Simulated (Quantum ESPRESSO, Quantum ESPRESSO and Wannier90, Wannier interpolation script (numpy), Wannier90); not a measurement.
**BeCo: Hall response under strain**

How sensitive is the Hall response of BeCo to the lattice?

Method: PBE, plane waves, spinors with spin–orbit coupling; Wannier interpolation, in Quantum ESPRESSO and Wannier90.

**1. Set-up**

The structure is cubic, space group Pm-3m (No. 221). Conventional cell: a = 2.606 Å, b = 2.606 Å, c = 2.606 Å, α = 90.00°, β = 90.00°, γ = 90.00°. Be has 8 Co at 2.26 Å nearest. Nearest to Co lie 8 Be at 2.26 Å. Farther neighbours are not listed.

The cell is taken from the Crystallography Open Database. 

**2. The state with spin–orbit coupling, Quantum ESPRESSO**

Without spin–orbit coupling the anomalous Hall conductivity of a collinear magnet vanishes, so the run uses two-component states. It also sets the energy scale for the windows of the Wannier step. With the coupling on, the direction of the moments lowers the symmetry and decides which components may be finite.

Starting order: parallel moments, majority spin along (0.00, 0.00, 1.00).

scf.in

```
&control
  calculation = 'scf', prefix = 'w', outdir = './tmp', pseudo_dir = './pseudo'
/
&system
  ibrav = 0, nat = 2, ntyp = 2
  ecutwfc = 82
  occupations = 'smearing', smearing = 'fd', degauss = 0.003675
  nbnd = 39
  noncolin = .true., lspinorb = .true.
  starting_magnetization(2) = 0.176, angle1(2) = 0.0000, angle2(2) = 0.0000
/
&electrons
  conv_thr = 1e-09, mixing_beta = 0.4, mixing_mode = 'plain', electron_maxstep = 100
/
CELL_PARAMETERS angstrom
 2.60600000 0.00000000 0.00000000
 0.00000000 2.60600000 0.00000000
 0.00000000 0.00000000 2.60600000
ATOMIC_SPECIES
 Be 1.0 Be.upf
 Co 1.0 Co.upf
ATOMIC_POSITIONS crystal
 Be 0.00000000 0.00000000 0.00000000
 Co 0.50000000 0.50000000 0.50000000
K_POINTS automatic
 8 8 8 0 0 0
```

The run is started by

```
$ OMP_NUM_THREADS=1 mpirun -n 4 pw.x -nk 4 -in scf.in > scf.out
```

The log of the run:

```text
[excerpt: banner, timings and solver notes left out]
Program PWSCF v.7.5 starts
     bravais-lattice index     =            0
     lattice parameter (alat)  =       4.9246  a.u.
     unit-cell volume          =     119.4318 (a.u.)^3
     number of atoms/cell      =            2
     number of atomic types    =            2
     number of electrons       =        21.00
     number of Kohn-Sham states=           39
[...]
Called by *egterg:
     Called by h_psi:
                                        0.00s GPU  (     764 calls)
     General routines
     Parallel routines
=------------------------------------------------------------------------------=
   JOB DONE.
=------------------------------------------------------------------------------=
=------------------------------------------------------------------------------=
   JOB DONE.
=------------------------------------------------------------------------------=
[key lines of the parts left out:]
total magnetization       =    -0.00    -0.00     0.43 Bohr mag/cell
!    total energy              =    -333.98194980 Ry
the Fermi energy is    15.0891 ev
convergence has been achieved in  12 iterations
```

Wall time 39 s (4 MPI ranks of Arm Neoverse V1, shared host).

Numbers from this step:

- Fermi energy: 15.09 eV
- magnetization: 0, 0, 0.43 μB
- absolute magnetization: 0.52 μB

The largest moment ends at 0.47 μB, far under the largest typed one.

**3. States on the Wannier mesh**

This interface needs every point of a uniform mesh, without symmetry, and many empty states for the outer window.

nscf.in

```
&control
  calculation = 'nscf', prefix = 'w', outdir = './tmp', pseudo_dir = './pseudo', verbosity = 'low'
/
&system
  ibrav = 0, nat = 2, ntyp = 2
  ecutwfc = 82
  occupations = 'smearing', smearing = 'fd', degauss = 0.003675
  nbnd = 64
  noncolin = .true., lspinorb = .true.
  starting_magnetization(2) = 0.176, angle1(2) = 0.0000, angle2(2) = 0.0000
  nosym = .true., noinv = .true.
/
&electrons
  conv_thr = 1e-09, mixing_beta = 0.4, mixing_mode = 'plain', electron_maxstep = 100, diago_full_acc = .true.
/
CELL_PARAMETERS angstrom
 2.60600000 0.00000000 0.00000000
 0.00000000 2.60600000 0.00000000
 0.00000000 0.00000000 2.60600000
ATOMIC_SPECIES
 Be 1.0 Be.upf
 Co 1.0 Co.upf
ATOMIC_POSITIONS crystal
 Be 0.00000000 0.00000000 0.00000000
 Co 0.50000000 0.50000000 0.50000000
K_POINTS crystal
125
 0.0000000000 0.0000000000 0.0000000000 0.00800000
 0.0000000000 0.0000000000 0.2000000000 0.00800000
 0.0000000000 0.0000000000 0.4000000000 0.00800000
 ... (the rest of the uniform mesh)
```

The run is started by

```
$ OMP_NUM_THREADS=1 mpirun -n 4 pw.x -nk 4 -in nscf.in > nscf.out
```

The log of the run:

```text
[excerpt: banner, timings and solver notes left out]
[banner, memory and clock lines left out]
     bravais-lattice index     =            0
     lattice parameter (alat)  =       4.9246  a.u.
     unit-cell volume          =     119.4318 (a.u.)^3
     number of atoms/cell      =            2
     number of atomic types    =            2
     number of electrons       =        21.00
     number of Kohn-Sham states=           64
     kinetic-energy cutoff     =      82.0000  Ry
     charge density cutoff     =     328.0000  Ry
[...]
new r_m :   0.3572 (alat units)  1.7593 (a.u.) for type    2
     The potential is recalculated from file :
     ./tmp/w.save/charge-density
     Starting wfcs are   24 randomized atomic wfcs +   40 random wfcs
     Band Structure Calculation
     End of band structure calculation
     Number of k-points >= 100: set verbosity='high' to print the bands.
     the Fermi energy is    15.1136 ev
     (compare with:    15.0891 eV, computed in scf)
     XML data file, pseudopotentials, collected wavefunctions
                                        0.00s GPU  (     916 calls)
                                        0.00s GPU  (     916 calls)
```

Run time: 65 s. Hardware: 4 MPI ranks; 4.4 min of CPU time.

**4. The interface to Wannier90**

Overlaps between neighbouring points give spreads and the position operator; the spin matrices serve the spin current.

pw2wan.in

```
&inputpp
  outdir = './tmp', prefix = 'w', seedname = 'w'
  write_mmn = .true., write_amn = .true., write_spn = .true., spn_formatted = .true.
/
```

The run is started by

```
$ OMP_NUM_THREADS=1 mpirun -n 4 pw2wannier90.x -in pw2wan.in > pw2wannier90.out
```

The log of the run:

```text
[excerpt: banner, timings and solver notes left out]
[banner, memory and clock lines left out]
     Reading nscf_save data
     ./tmp/w.save/
     IMPORTANT: XC functional enforced from input :
     Exchange-correlation= PBE
                           (   1   4   3   4   0   0   0)
     Any further DFT definition will be discarded
     Please, verify this is what you really want
     Reading collected, re-writing distributed wavefunctions
      Spin CASE ( non-collinear )
  Wannier mode is: standalone
  -----------------
  *** Reading nnkp
  -----------------
[...]
0.000000    0.000000    0.000000  1  1  1    1.000000
[... cut ...]
  *** Compute  A projections
  Number of local k points =      125
  AMN calculated
  ---------------
  *** Compute  M
  ---------------
  Number of local k points =      125
  MMN calculated
  ------------------
  *** Compute  Spin
  ------------------
  Number of local k points =      125
  SPIN calculated
  *** Orbital terms are not computed
  *** SHC terms are not computed
  ----------------
  *** Write bands
  ----------------
  *** Plot info is not printed
  *** Parity info is not printed
  ------------
  *** Stop pp
  ------------
     Internal routines:
     Internal routines:
```

Wall time 21 s (4 MPI ranks); 84 s of CPU time.

**5. Wannier90**

Wannier90 first disentangles the subspace, then fixes the gauge.

w.win

```
num_wann = 26
num_bands = 54
exclude_bands = 1-10
dis_win_max = 65.1
dis_froz_max = 18.09
dis_num_iter = 200
dis_conv_tol = 1e-7
dis_mix_ratio = 0.8
num_iter = 200
conv_tol = 1e-6
conv_window = 4
num_print_cycles = 50
guiding_centres = true
spinors = true
spn_formatted = true
write_u_matrices = true
begin projections
f=0.000000,0.000000,0.000000:s;p
f=0.500000,0.500000,0.500000:s;p;d
end projections
begin unit_cell_cart
ang
 2.60600000 0.00000000 0.00000000
 0.00000000 2.60600000 0.00000000
 0.00000000 0.00000000 2.60600000
end unit_cell_cart
begin atoms_frac
Be 0.00000000 0.00000000 0.00000000
Co 0.50000000 0.50000000 0.50000000
end atoms_frac
mp_grid = 5 5 5
begin kpoints
 0.0000000000 0.0000000000 0.0000000000
 0.0000000000 0.0000000000 0.2000000000
 0.0000000000 0.0000000000 0.4000000000
 ... (the rest of the uniform mesh)
end kpoints
```

The run is started by

```
$ OMP_NUM_THREADS=1 mpirun -n 4 wannier90.x w > wannier90.out
```

The log of the run:

```text
[excerpt: banners, tables of k-points and intermediate centres left out]
                                    SYSTEM
                                    ------
                              Lattice Vectors (Ang)
                    a_1     2.606000   0.000000   0.000000
                    a_2     0.000000   2.606000   0.000000
                    a_3     0.000000   0.000000   2.606000
                   Unit Cell Volume:      17.69796  (Ang^3)
                        Reciprocal-Space Vectors (Ang^-1)
                    b_1     2.411046   0.000000   0.000000
[...]
 All done: wannier90 exiting
```

Read from the output:

| Item | Value |
| --- | --- |
| gauge-invariant spread | 13.61 Å² |
| diagonal spread | 0.003057 Å² |
| off-diagonal spread | 4.061 Å² |
| total spread | 17.67 Å² |

**6. Interpolation on dense meshes**

Now the model is summed over the zone. Several meshes show the convergence; the finer ones use the symmetry of the state to skip equivalent points.

A script takes Wannier90's subspace and gauge as they are, with no iterations of its own, and reads the exact spin matrices. Pairs of states closer than 0.02 eV are damped in the spin and orbital sums (the key broadening serves the optics alone). Meshes are rounded to multiples of the Wannier mesh, and the results are averaged over the point group, which imposes its zeros and equalities. Vectors are given as (σ_yz, σ_zx, σ_xy). The axis is that of the majority spin, which the programs print as a positive magnetization (up less down electrons); the magnetic moment of electrons points against their spin, so papers that count along it give the other sign.

berry.in

```
seed = w
model = wannier90
reduce_mesh = true
fermi_energy = 15.08907
temperature = 200
threads = 4
electrons = 11
moments = -0.000 0.000 -0.027  0.000 0.000 0.467
meshes = 40 40 40  80 80 80  120 120 120
outer_window = 5.27 65.1
frozen_window = 5.27 18.09
broadening = 0.2
plane = -0.0 -0.5 -0.5  0 1 0  0 0 1
plane_points = 61
node_window = 0.2
node_mesh = 14
```

The run is started by

```
$ python berry.py berry.in
```

The log of the run:

```text
Wannier interpolation of Berry-phase quantities

 bands 54, functions 26, k-points 125 (5 5 5), neighbours 6
 states in the outer window: 48 to 53; frozen: 12 to 14
 subspace: Omega_I = 13.6052 A^2 [...]; least singular value of the projections 3.12e-01; [...]; share on the trial orbitals 0.9831
 total spread 17.6691 A^2
   n      centre (A)                     spread (A^2)
   1    0.3075    0.1292   -0.2420     0.6465
   2    0.2483   -0.2147    0.2333     0.6542
   3    0.0561    0.1087    0.3937     0.6461
   4    0.0714   -0.0817   -0.3875     0.6541
   5   -0.3698    0.1175   -0.1392     0.6462
   6   -0.3824   -0.0914    0.0855     0.6540
[...]
sums are averaged over 16 operations of the point group (8 with time reversal)
 Fermi level of the model for 11 electrons at 200 K: 15.0645 eV (-25 meV from the typed one)
 model ready after 12 s

 anomalous Hall conductivity at the Fermi level (S/cm)
   mesh            T = 0: yz          zx          xy    |  T: yz          zx          xy       seconds   points summed
   40   40   40          0.0         0.0       219.9  |         0.0         0.0       221.0      21.4     64000
   80   80   80          0.0         0.0       320.0  |         0.0         0.0       219.4      17.1     50625
  120  120  120          0.0         0.0       215.8  |         0.0         0.0       219.7      49.4    147875
 mesh 40 40 40: spin Hall z:xy x:yz y:zx     139.5     328.5     178.0; orbital    1084.8    1063.2    1083.6; Nernst   0.000   0.000  -0.111
 mesh 80 80 80: spin Hall z:xy x:yz y:zx     124.1     299.1     176.0; orbital    1084.7    1064.7    1084.3; Nernst   0.000   0.000   0.048
 mesh 120 120 120: spin Hall z:xy x:yz y:zx     125.1     291.0     171.4; orbital    1080.0    1056.7    1078.4; Nernst   0.000   0.000  -0.019
 largest part removed by the averaging on the shifted mesh 40 40 40 (noise of model and mesh): ahc 2, shc 18, ohc 28

 at the Fermi level, T = 200 K: states below 11.000, density of states 1.882 /eV a cell
 anomalous Nernst conductivity yz zx xy (A/(m K)):     0.000     0.000    -0.019
 plasma energies xx yy zz (eV):    6.686    6.686    6.694
 spin moment of the model (muB):    0.000    0.000    0.432
 orbital moment about the atoms (muB):   0.0000   0.0000   0.0390
 spin Hall conductivity ((hbar/e) S/cm); rows current, columns field
   x         0.0        0.0        0.0
             0.0        0.0      291.0
             0.0     -171.4        0.0
   y         0.0        0.0     -291.0
             0.0        0.0        0.0
           171.4        0.0        0.0
   z         0.0      125.1        0.0
          -125.1        0.0        0.0
             0.0        0.0        0.0
 orbital (atom-centred) Hall conductivity ((hbar/e) S/cm); rows current, columns field
   x         0.0        0.0        0.0
             0.0        0.0     1056.7
             0.0    -1078.4        0.0
   y         0.0        0.0    -1056.7
             0.0        0.0        0.0
          1078.4        0.0        0.0
   z         0.0     1080.0        0.0
         -1080.0        0.0        0.0
             0.0        0.0        0.0
[...]
curvature map on 61 x 61 points: largest |Omega| x y z (A^2)        0.1        4.0       10.1

 touching points of neighbouring bands within 0.2 eV: 9 found (7 s; the search isn't exhaustive)
    k (fractional)              lower band  E-EF (eV)  Chern number
   0.0571   0.0502  -0.0001       10       0.144 line or unresolved
   0.0316   0.1735   0.0018       10      -0.167 line or unresolved
  -0.3381  -0.3826  -0.4996        8      -0.031 line or unresolved
  -0.1161  -0.2210  -0.4976       11      -0.182 line or unresolved
  -0.1965  -0.1346  -0.4999       11      -0.167 line or unresolved
  -0.3403   0.3859   0.4998        8      -0.008 line or unresolved
   0.0533   0.0539   0.0000       10       0.144 line or unresolved
  -0.1920   0.1386   0.4986       11      -0.165 line or unresolved
   0.1331  -0.1985  -0.4974       11      -0.167 line or unresolved

 done after 111 s
```

Run time: 1.9 min. Hardware: 4 threads; peak memory 0.4 GiB; 6.7 min of CPU time.

The model could not be held against a path, so its sums are not taken as properties.

This step gave:

```
least singular value of the projections : 0.3124
```

**7. SCF on spinors, Quantum ESPRESSO**

The cell is changed (volume strain -0.060, counted from the unstrained cell), and the chain is run anew.

Starting order: parallel moments, majority spin along (0.00, 0.00, 1.00).

The cell differs from the one that the last finished run ended in (a 2.606 → 2.553 Å, b 2.606 → 2.553 Å, c 2.606 → 2.553 Å).

Changes to scf.in since step 2:

```diff
@@ -15,5 +15,5 @@
 CELL_PARAMETERS angstrom
- 2.60600000 0.00000000 0.00000000
- 0.00000000 2.60600000 0.00000000
- 0.00000000 0.00000000 2.60600000
+ 2.55280140 0.00000000 0.00000000
+ 0.00000000 2.55280140 0.00000000
+ 0.00000000 0.00000000 2.55280140
 ATOMIC_SPECIES
```

The run is started by

```
$ OMP_NUM_THREADS=1 mpirun -n 4 pw.x -nk 4 -in scf.in > scf.out
```

The log of the run:

```text
[excerpt: banner, timings and solver notes left out]
[banner, memory and clock lines left out]
     bravais-lattice index     =            0
     lattice parameter (alat)  =       4.8241  a.u.
     unit-cell volume          =     112.2659 (a.u.)^3
     number of atoms/cell      =            2
     number of atomic types    =            2
     number of electrons       =        21.00
[...]
xc contribution           =     -61.06885495 Ry
     ewald contribution        =    -201.99414043 Ry
     total magnetization       =    -0.00     0.00     0.40 Bohr mag/cell
     absolute magnetization    =     0.48 Bohr mag/cell
     convergence has been achieved in  13 iterations
     XML data file, charge density, pseudopotentials, collected wavefunctions
                                        0.00s GPU  (     813 calls)
                                        0.00s GPU  (     813 calls)
[key lines of the parts left out:]
!    total energy              =    -333.97986323 Ry
the Fermi energy is    16.2239 ev
```

It took 39 s on 4 MPI ranks.

Numbers from this step:

* Fermi energy: 16.22 eV
* magnetization: 0, 0, 0.4 μB
* absolute magnetization: 0.48 μB

The largest moment ends at 0.43 μB, far under the largest typed one.

[end of part 1 of 2]

[Logs and program files are shortened in this print: banners, set-up blocks, solver, clock and traceback lines can be left out without a mark of their own.]

[Logs are printed without paths, hosts, clocks, repeated set-up lines and the standing remarks that a program may print on its own settings, such as how far it seeks lower states.]

[Hosts, paths, dates, database ids (printed as entryN), source tags and the programs' standing remarks are cut or masked in the printed files.]

[Where a cell is said to come from a database of computed structures, the database is the Materials Project.]

[Lattice constants of own cells that a recipe calls measured were typed without a cited source.]
